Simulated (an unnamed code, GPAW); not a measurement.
# Accuracy in the optics of CSeO (model structure)

Settings are changed, step by step, from a base run on CSeO (model structure). The structure is a model built here, which may or may not match a known phase. It was built so: All S replaced by Se in the R3m structure of CSO. The cell is first relaxed with the unnamed code.

Calculated with GPAW 26.7.0; DFT, LDA, plane-wave PAW (GPAW data sets), scalar-relativistic, RPA, optical limit.

**1. The structure**

It takes space group R3m (No. 160, trigonal). Conventional cell: a = 6.948 Å, b = 6.948 Å, c = 6.402 Å, α = 90.00°, β = 90.00°, γ = 120.00°. Nearest to Se lie 1 C at 1.64 Å. Nearest to O lie 1 C at 1.24 Å. Nearest to C lie 1 O at 1.24 Å and 1 Se at 1.64 Å. All S replaced by Se in the R3m structure of CSO. Farther neighbours and most contacts between anions are not listed.

**2. Relaxation**

The structure was built or cut out here, so it is relaxed before any spectrum is computed.

This step: DFT, LDA, plane-wave PAW, default files, scalar-relativistic, relaxation (unnamed code).

File input.yaml:

```yaml
crystal:
  lattice:
    - [3.47402486, 2.00572919, 2.1341168]
    - [-3.47402486, 2.00572919, 2.1341168]
    - [0.0, -4.01145838, 2.1341168]
  atoms:
    - { symbol: Se, position: [0.541004, 0.541004, 0.541004] }
    - { symbol: O, position: [0.991493, 0.991493, 0.991493] }
    - { symbol: C, position: [0.797703, 0.797703, 0.797703] }
kpoints:
  mp_grid: { grid: [5, 5, 5] }
scf:
  occupations: { method: fermi_dirac, width: 0.05 }
hamiltonian:
  xc: lda
output:
  forces: true
  stress: true
relax:
  f_tol: 0.02
  max_steps: 50
  cell: {}
```

Command:

```sh
> dft run input.yaml --threads 1 --pin off --max-ram 4096MiB --backend cpu --events-out ev --progress --plain --runs-dir out
```

Numbers of over 12 decimals in the logs are rounded to 6 here.

Output:

```text
Engine: dft, aarch64-unknown-linux-gnu
Pseudopotentials: kind: paw
Pseudopotential: Se, paw, valence charge 16, recommended cutoff 420 eV (normal), Se.paw
Pseudopotential: O, paw, valence charge 6, recommended cutoff 420 eV (normal), O.paw
Pseudopotential: C, paw, valence charge 4, recommended cutoff 420 eV (normal), C.paw
Functional definition: SPW92
  exchange = slater_x
  correlation = pw_c
[...]
F+E_penalty+E_count = -6179.46139191 eV   max|allowed force component| = 4.172e-4 eV/Å   (the final SCF, on the basis selected at the relaxed cell)
  cell:  # Å, volume = 60.1807 Å³
    - [3.007016, 1.736102, 1.921298]
    - [-3.007016, 1.736102, 1.921298]
    - [-3.69856364755187e-17, -3.472203, 1.921298]
  atoms:
    - { symbol: Se, position: [0.513142, 0.513142, 0.513142] }
    - { symbol: O, position: [1.009143, 1.009143, 1.009143] }
    - { symbol: C, position: [0.807914, 0.807914, 0.807914] }
[key lines of the parts left out:]
SCF converged after 6 iterations
Free energy (F): -6179.461392 eV
Fermi energy:    3.876978 eV
P = ⅓ Tr σ = -0.0174 GPa (-0.174 kbar)
```

It took 37 s on 1 thread of Arm Neoverse V2, shared host; peak memory 0.34 GiB.

Relaxation path:

| step | energy less that of the first step (eV) | largest force component (eV/Å) | pressure (GPa) | volume (Å³) |
| --- | --- | --- | --- | --- |
| 1 | 0.0000 | 7.6734 | -3.27 | 89.22 |
| 2 | -0.3232 | 2.9949 | -0.88 | 82.37 |
| 3 | -0.4209 | 1.1235 | 0.89 | 72.94 |
| 4 | -0.4504 | 0.5698 | 0.13 | 68.38 |
| 5 | -0.4670 | 0.2459 | -0.49 | 64.95 |
| 6 | -0.4758 | 0.1546 | -0.14 | 62.30 |
| 7 | -0.4753 | 0.0148 | 0.03 | 62.74 |
| 8 | -0.4748 | 0.0298 | -0.04 | 62.96 |
| 9 | -0.4748 | 0.0010 | 0.00 | 62.95 |
| 10* | -0.4597 | 0.0110 | -0.36 | 62.95 |
| 11 | -0.4648 | 0.0027 | -0.19 | 61.80 |
| 12 | -0.4670 | 0.0016 | -0.06 | 61.13 |
| 13 | -0.4681 | 0.0011 | 0.00 | 60.76 |
| 14* | -0.4631 | 0.0006 | -0.10 | 60.76 |
| 15 | -0.4649 | 0.0008 | 0.00 | 60.18 |
| 16* | -0.4634 | 0.0004 | -0.02 | 60.18 |

Relaxation steps marked * repeat the geometry before them on a plane-wave basis chosen anew for their cell, so energy and pressure can jump there.

The run keeps the 6 symmetry operations that it works with, so distortions that break them were not tested.

| cell as run | before | after | change |
| --- | --- | --- | --- |
| a (Å) | 4.544 | 3.968 | -12.7 % |
| b (Å) | 4.544 | 3.968 | -12.7 % |
| c (Å) | 4.544 | 3.968 | -12.7 % |
| α (°) | 99.74 | 98.53 | -1.2 % |
| β (°) | 99.74 | 98.53 | -1.2 % |
| γ (°) | 99.74 | 98.53 | -1.2 % |
| volume (Å³/atom) | 29.74 | 20.06 | -32.5 % |

The atoms that moved most (Å, as changes of fractional coordinates times the final cell):

| atom | dx | dy | dz | length |
| --- | --- | --- | --- | --- |
| Se1 | 0.000 | 0.000 | -0.161 | 0.161 |
| O2 | 0.000 | 0.000 | 0.102 | 0.102 |
| C3 | 0.000 | 0.000 | 0.059 | 0.059 |

Final coordinates:

```
Se O C
1.0
     3.00702    1.73610    1.92130
    -3.00702    1.73610    1.92130
     0.00000   -3.47220    1.92130
Se O C
1 1 1
Cartesian
  0.0000 0.0000 2.9577
  0.0000 0.0000 5.8166
  0.0000 0.0000 4.6567
```

The relaxation ends with a largest force component of 4.2e-4 eV/Å and a pressure of -0.02 GPa.

**3. Ground state**

First the ground state: is it a metal or has it a gap?

This step: DFT, LDA, plane-wave PAW (GPAW data sets), scalar-relativistic, ground state (GPAW 26.7.0).

File gs.py:

```python
from ase import Atoms
from ase.dft.bandgap import bandgap
from gpaw import GPAW, PW, FermiDirac

atoms = Atoms(['Se', 'O', 'C'],
              cell=[[3.00701633, 1.73610169, 1.92129778],
                    [-3.00701633, 1.73610169, 1.92129778],
                    [0.00000000, -3.47220338, 1.92129778]],
              scaled_positions=[[0.51314243, 0.51314243, 0.51314243],
                                [0.00914330, 0.00914330, 0.00914330],
                                [0.80791427, 0.80791427, 0.80791427]],
              pbc=[True, True, True])
atoms.calc = GPAW(mode=PW(400), xc='LDA', kpts={'size': (6, 6, 6), 'gamma': True},
                  occupations=FermiDirac(0.05), maxiter=150, txt='gs.txt')
print('energy (eV)', atoms.get_potential_energy())
print('Fermi level (eV)', atoms.calc.get_fermi_level())
print('valence electrons', atoms.calc.get_number_of_electrons())
print('gap (eV)', bandgap(atoms.calc, output=None)[0])
print('direct gap (eV)', bandgap(atoms.calc, direct=True, output=None)[0])
atoms.calc.write('gs.gpw')
```

Command:

```sh
> OMP_NUM_THREADS=1 python gs.py
```

Output:

```text
__  _  _
 | _ |_)|_||  |
 |__||  | ||/\| - 26.7.0

Versions:
  Python: 3.12.14
  ASE:    3.29.0
  Numpy:  2.5.5
  Scipy:  1.18.1
  Libxc:  7.0.0

Input parameters:
  mode=PW(ecut=400.0),
  kpts=MonkhorstPack(size=(6, 6, 6), gamma=True),
  maxiter=150,
  occupations=Occupations(name='fermi-dirac', width=0.05, fixmagmom=False),
  xc=XC(name='LDA')

Diagonalizing LCAO Hamiltonian
Converting LCAO to pw mode

       C

[...]
|         10 |         5.247 |     0.000 |
|         11 |         8.619 |     0.000 |

Gap: 3.542 eV
Transition (v -> c):
  (s=0, k=48, n=7, [0.50, 0.00, 0.00]) -> (s=0, k=0, n=8, [0.00, 0.00, 0.00])
Direct/indirect transitions are different
Direct gap: 3.818 eV
Transition at: (s=0, k=0, n=7, [0.00, 0.00, 0.00])

--- standard output ---
energy (eV) -18.671237
Fermi level (eV) 2.206968
valence electrons 16.0
gap (eV) 3.541887
direct gap (eV) 3.817862
[key lines of the parts left out:]
Converged in 10 steps
Free energy:     -18.671237
dipole moment: (0.000000, 0.000000, -13.158553)  # |e|*Ang
```

This step gave:

| Item | Value |
| --- | --- |
| energy | -18.67 eV |
| Fermi energy | 2.207 eV |
| gap on the k-mesh | 3.542 eV |
| direct gap on the mesh | 3.818 eV |
| electrons | 16 |

There is a gap, 3.54 eV on this mesh (points off the mesh can give less), so no carriers' term is needed.

**4. Bands for the response**

At the fixed density, many empty bands are solved on the mesh of the response, since the spectrum sums over them.

This step: DFT, LDA, plane-wave PAW (GPAW data sets), scalar-relativistic, bands at fixed density (GPAW 26.7.0).

File nscf.py:

```python
from ase.dft.bandgap import bandgap
from gpaw import GPAW, FermiDirac

calc = GPAW('gs.gpw').fixed_density(kpts={'size': (9, 9, 9), 'gamma': True}, nbands=33, convergence={'bands': 27},
                                    occupations=FermiDirac(0.001), txt='nscf.txt')
print('gap (eV)', bandgap(calc, output=None)[0])
print('direct gap (eV)', bandgap(calc, direct=True, output=None)[0])
calc.write('full.gpw', mode='all')
```

Command:

```sh
> OMP_NUM_THREADS=1 python nscf.py
```

Output:

```text
Diagonalizing LCAO Hamiltonian
Converting LCAO to pw mode
convergence criteria:
- Maximum integral of absolute [eigenst]ate change: 4e-08 eV^2 / valence electron
maximum number of iterations: 150

SCF iterations
|iter     |      energy | eigst |  dens |
|iter:   1||             | +2.96 |       |
|iter:   2||             | +1.53 |       |
|iter:   3||             | -0.34 |       |
[...]
|iter:   7||             | -5.89 |       |
|iter:   8||             | -7.01 |       |
|iter:   9||             | -7.62c|       |
SCF steps: 9
  __  _  _
 | _ |_)|_||  |
 |__||  | ||/\| - 26.7.0

Versions:
  Python: 3.12.14
  ASE:    3.29.0
  Numpy:  2.5.5
  Scipy:  1.18.1
  Libxc:  7.0.0

Input parameters:
  mode=PW(ecut=400.0),
  convergence={'bands': 27},
  gpts=array([20, 20, 20]),
  kpts=MonkhorstPack(size=(9, 9, 9), gamma=True),
  maxiter=150,
  nbands=33,
  occupations=Occupations(name='fermi-dirac', width=0.001, fixmagmom=False),
  parallel={},
  xc=XC(name='LDA')

--- standard output ---
gap (eV) 3.546968
direct gap (eV) 3.813625
```

Numbers from this step:

| Property | Result |
| --- | --- |
| gap on the k-mesh | 3.547 eV |
| direct gap on the mesh | 3.814 eV |

**5. Dielectric function, RPA**

Transitions between filled and empty bands, summed over the zone, give the optical response, so mesh, band count and broadening shape it.

The induced potential is part of this response.

This step: DFT, LDA, plane-wave PAW (GPAW data sets), scalar-relativistic, RPA, optical limit (GPAW 26.7.0).

File df.py:

```python
from gpaw.response.df import DielectricFunction

df = DielectricFunction('full.gpw', frequencies={'type': 'nonlinear', 'domega0': 0.03, 'omega2': 8},
                        ecut=50,
                        eta=0.1,
                        nbands=27,
                        txt='df.txt')
for direction in ['x', 'z']:
    df.get_dielectric_function(xc='RPA', direction=direction, filename=f'df_{direction}.csv')
```

Command:

```sh
> OMP_NUM_THREADS=1 python df.py
```

Output:

```text
Using integrator: PointIntegrator
NonLinearFrequencyDescriptor(from 0.000 to 47.973 eV, 460 points)
Nonperiodic BCs:  [False False False]
Using integrator: PointIntegrator
NonLinearFrequencyDescriptor(from 0.000 to 47.973 eV, 460 points)
Nonperiodic BCs:  [False False False]

Calculating chi0 body with:
    Ground state adapter containing:
    Number of spins: 1
    Number of kpoints: 729
    Number of irreducible kpoints: 205
    Number of completely occupied states: 8
    Number of partially occupied states: 8

    Linear response parametrization:
    q_c: [0.0, 0.0, 0.0]
[...]
Calculating chi0 optical extensions with:
    Ground state adapter containing:
    Number of spins: 1
    Number of kpoints: 729
    Number of irreducible kpoints: 205
    Number of completely occupied states: 8
    Number of partially occupied states: 8

    Linear response parametrization:
    Number of frequency points: 460
    Planewave cutoff: 50.0
    Number of bands: 27
    Number of planewaves: 51
    Broadening (eta): 0.1
Integrating chi0 head and wings.

Symmetries of q_c:
    Direct symmetries (Uq -> q): 2
    Indirect symmetries (TUq -> q): 2
In total 4 allowed symmetries.

205 groups of equivalent kpoints. 71.879287% reduction.

Integral kind: spectral function wings
```

Numbers from this step:

- electronic dielectric constant ε∞, mean over x, y and z (by symmetry where fewer were run): 3.073
- main peak of Im epsilon, first axis: 12.74 eV

The Im ε has structure finer than the step of the table below, so its rows give means over 0.5 eV, whole bins alone (the curve runs from 0 to 20.2 eV). Peaks (eV: height): E ∥ x 4.11: 1.91, 6.28: 1.10, 8.77: 2.22, 9.48: 2.58, 11.10: 2.50, 12.75: 2.74; E ∥ z 7.38: 15.5, 10.59: 6.07, 12.59: 6.07.

Values under the direct gap are tails of Lorentzian lines. Im ε against photon energy; means over each step:

| photon energy (eV) | E ∥ x | E ∥ z |
| --- | --- | --- |
| 0.5 | 0.00312 | 0.00685 |
| 1.0 | 0.00663 | 0.0144 |
| 1.5 | 0.0111 | 0.0238 |
| 2.0 | 0.0177 | 0.0367 |
| 2.5 | 0.0292 | 0.0576 |
| 3.0 | 0.0563 | 0.100 |
| 3.5 | 0.207 | 0.284 |
| 4.0 | 1.48 | 1.78 |
| 4.5 | 1.72 | 3.07 |
| 5.0 | 1.19 | 3.30 |
| 5.5 | 0.744 | 3.55 |
| 6.0 | 0.861 | 2.65 |
| 6.5 | 0.945 | 2.53 |
| 7.0 | 0.794 | 8.03 |
| 7.5 | 0.565 | 8.96 |
| 8.0 | 0.717 | 1.35 |
| 8.5 | 1.56 | 1.12 |
| 9.0 | 1.96 | 1.06 |
| 9.5 | 2.22 | 1.29 |
| 10.0 | 1.68 | 1.86 |
| 10.5 | 1.86 | 5.06 |
| 11.0 | 2.34 | 4.32 |
| 11.5 | 2.08 | 3.63 |
| 12.0 | 1.61 | 3.61 |
| 12.5 | 1.66 | 5.22 |
| 13.0 | 2.03 | 2.95 |
| 13.5 | 2.09 | 2.05 |
| 14.0 | 1.70 | 1.17 |
| 14.5 | 1.52 | 1.38 |
| 15.0 | 1.29 | 1.34 |
| 15.5 | 1.30 | 0.716 |
| 16.0 | 1.08 | 0.673 |
| 16.5 | 0.918 | 0.762 |
| 17.0 | 0.754 | 0.557 |
| 17.5 | 0.732 | 0.434 |
| 18.0 | 0.654 | 0.380 |
| 18.5 | 0.721 | 0.384 |
| 19.0 | 0.693 | 0.375 |
| 19.5 | 0.668 | 0.491 |

**6. Long-range kernel, α = 0.35 with scissors of 0.5 eV**

A model kernel that shifts strength to the edge, as excitons do.

This step: DFT, LDA, plane-wave PAW (GPAW data sets), scalar-relativistic, linear-response TDDFT with the long-range kernel, α = 0.35, optical limit (GPAW 26.7.0).

File df.py:

```python
from gpaw.response.df import DielectricFunction

df = DielectricFunction('full.gpw', frequencies={'type': 'nonlinear', 'domega0': 0.03, 'omega2': 8},
                        ecut=50,
                        eta=0.1,
                        nbands=27,
                        eshift=0.5,
                        txt='df.txt')
for direction in ['x']:
    df.get_dielectric_function(xc='LR0.35', direction=direction, filename=f'df_{direction}.csv')
```

Command:

```sh
> OMP_NUM_THREADS=1 python df.py
```

Output:

```text
Using integrator: PointIntegrator
NonLinearFrequencyDescriptor(from 0.000 to 47.973 eV, 460 points)
Nonperiodic BCs:  [False False False]
Using integrator: PointIntegrator
NonLinearFrequencyDescriptor(from 0.000 to 47.973 eV, 460 points)
Nonperiodic BCs:  [False False False]

Calculating chi0 body with:
    Ground state adapter containing:
    Number of spins: 1
    Number of kpoints: 729
    Number of irreducible kpoints: 205
    Number of completely occupied states: 8
    Number of partially occupied states: 8

    Linear response parametrization:
    q_c: [0.0, 0.0, 0.0]
[...]
Calculating chi0 optical extensions with:
    Ground state adapter containing:
    Number of spins: 1
    Number of kpoints: 729
    Number of irreducible kpoints: 205
    Number of completely occupied states: 8
    Number of partially occupied states: 8

    Linear response parametrization:
    Number of frequency points: 460
    Planewave cutoff: 50.0
    Number of bands: 27
    Number of planewaves: 51
    Broadening (eta): 0.1
Integrating chi0 head and wings.

Symmetries of q_c:
    Direct symmetries (Uq -> q): 2
    Indirect symmetries (TUq -> q): 2
In total 4 allowed symmetries.

205 groups of equivalent kpoints. 71.879287% reduction.

Integral kind: spectral function wings
```

This step gave:

| Quantity | Value |
| --- | --- |
| electronic dielectric constant ε∞ along x | 2.563 |
| main peak of Im epsilon, first axis | 13.21 eV |

The Im ε has structure finer than the step of the table below, so its rows give means over 0.5 eV, whole bins alone (the curve runs from 0 to 20.2 eV). Peaks (eV: height): base run 4.11: 1.91, 6.28: 1.10, 8.77: 2.22, 9.48: 2.58, 11.10: 2.50, 12.75: 2.74; long-range kernel, α = 0.35 with scissors of 0.5 eV 4.56: 2.18, 6.82: 1.19, 9.22: 2.49, 9.96: 2.78, 11.56: 2.60, 13.17: 2.78.

The runs together. Im ε against photon energy; means over each step:

| photon energy (eV) | base run | long-range kernel, α = 0.35 with scissors of 0.5 eV |
| --- | --- | --- |
| 0.5 | 0.00312 | 0.00261 |
| 1.0 | 0.00663 | 0.00548 |
| 1.5 | 0.0111 | 0.00895 |
| 2.0 | 0.0177 | 0.0136 |
| 2.5 | 0.0292 | 0.0207 |
| 3.0 | 0.0563 | 0.0335 |
| 3.5 | 0.207 | 0.0643 |
| 4.0 | 1.48 | 0.242 |
| 4.5 | 1.72 | 1.71 |
| 5.0 | 1.19 | 1.88 |
| 5.5 | 0.744 | 1.25 |
| 6.0 | 0.861 | 0.798 |
| 6.5 | 0.945 | 0.935 |
| 7.0 | 0.794 | 1.02 |
| 7.5 | 0.565 | 0.853 |
| 8.0 | 0.717 | 0.612 |
| 8.5 | 1.56 | 0.814 |
| 9.0 | 1.96 | 1.79 |
| 9.5 | 2.22 | 2.15 |
| 10.0 | 1.68 | 2.37 |
| 10.5 | 1.86 | 1.78 |
| 11.0 | 2.34 | 2.01 |
| 11.5 | 2.08 | 2.45 |
| 12.0 | 1.61 | 2.12 |
| 12.5 | 1.66 | 1.62 |
| 13.0 | 2.03 | 1.79 |
| 13.5 | 2.09 | 2.02 |
| 14.0 | 1.70 | 2.07 |
| 14.5 | 1.52 | 1.65 |
| 15.0 | 1.29 | 1.47 |
| 15.5 | 1.30 | 1.25 |
| 16.0 | 1.08 | 1.25 |
| 16.5 | 0.918 | 1.04 |
| 17.0 | 0.754 | 0.884 |
| 17.5 | 0.732 | 0.735 |
| 18.0 | 0.654 | 0.712 |
| 18.5 | 0.721 | 0.642 |
| 19.0 | 0.693 | 0.709 |
| 19.5 | 0.668 | 0.680 |

ε∞ along x goes from 2.58 to 2.56 and the main peak goes from 12.7 to 13.2 eV. Kernel and scissors change together here, so their effects are mixed.

**7. ALDA kernel**

The adiabatic LDA kernel adds short-range exchange and correlation to the response; in crystals it binds no excitons.

This step: DFT, LDA, plane-wave PAW (GPAW data sets), scalar-relativistic, linear-response TDDFT with the ALDA kernel, optical limit (GPAW 26.7.0).

File df.py:

```python
from gpaw.response.df import DielectricFunction

df = DielectricFunction('full.gpw', frequencies={'type': 'nonlinear', 'domega0': 0.03, 'omega2': 8},
                        ecut=50,
                        eta=0.1,
                        nbands=27,
                        txt='df.txt')
for direction in ['x']:
    df.get_dielectric_function(xc='ALDA', direction=direction, filename=f'df_{direction}.csv')
```

Command:

```sh
> OMP_NUM_THREADS=1 python df.py
```

Output:

```text
Using integrator: PointIntegrator
NonLinearFrequencyDescriptor(from 0.000 to 47.973 eV, 460 points)
Nonperiodic BCs:  [False False False]
Using integrator: PointIntegrator
NonLinearFrequencyDescriptor(from 0.000 to 47.973 eV, 460 points)
Nonperiodic BCs:  [False False False]

Calculating chi0 body with:
    Ground state adapter containing:
    Number of spins: 1
    Number of kpoints: 729
    Number of irreducible kpoints: 205
    Number of completely occupied states: 8
    Number of partially occupied states: 8

    Linear response parametrization:
    q_c: [0.0, 0.0, 0.0]
[...]
Calculating chi0 optical extensions with:
    Ground state adapter containing:
    Number of spins: 1
    Number of kpoints: 729
    Number of irreducible kpoints: 205
    Number of completely occupied states: 8
    Number of partially occupied states: 8

    Linear response parametrization:
    Number of frequency points: 460
    Planewave cutoff: 50.0
    Number of bands: 27
    Number of planewaves: 51
    Broadening (eta): 0.1
Integrating chi0 head and wings.

Symmetries of q_c:
    Direct symmetries (Uq -> q): 2
    Indirect symmetries (TUq -> q): 2
In total 4 allowed symmetries.

205 groups of equivalent kpoints. 71.879287% reduction.

Integral kind: spectral function wings
```

This step gave:

- electronic dielectric constant ε∞ along x: 2.712
- main peak of Im epsilon, first axis: 12.49 eV

(Part 1 of 2 ends here.)

[Machine, clock and banner lines and Python warnings are left out of the logs.]

[Logs are printed without paths, hosts, clocks, repeated set-up lines and the standing remarks that a program may print on its own settings, such as how far it seeks lower states.]

[Hosts, paths, dates, database ids (printed as entryN), source tags and the programs' standing remarks are cut or masked in the printed files.]
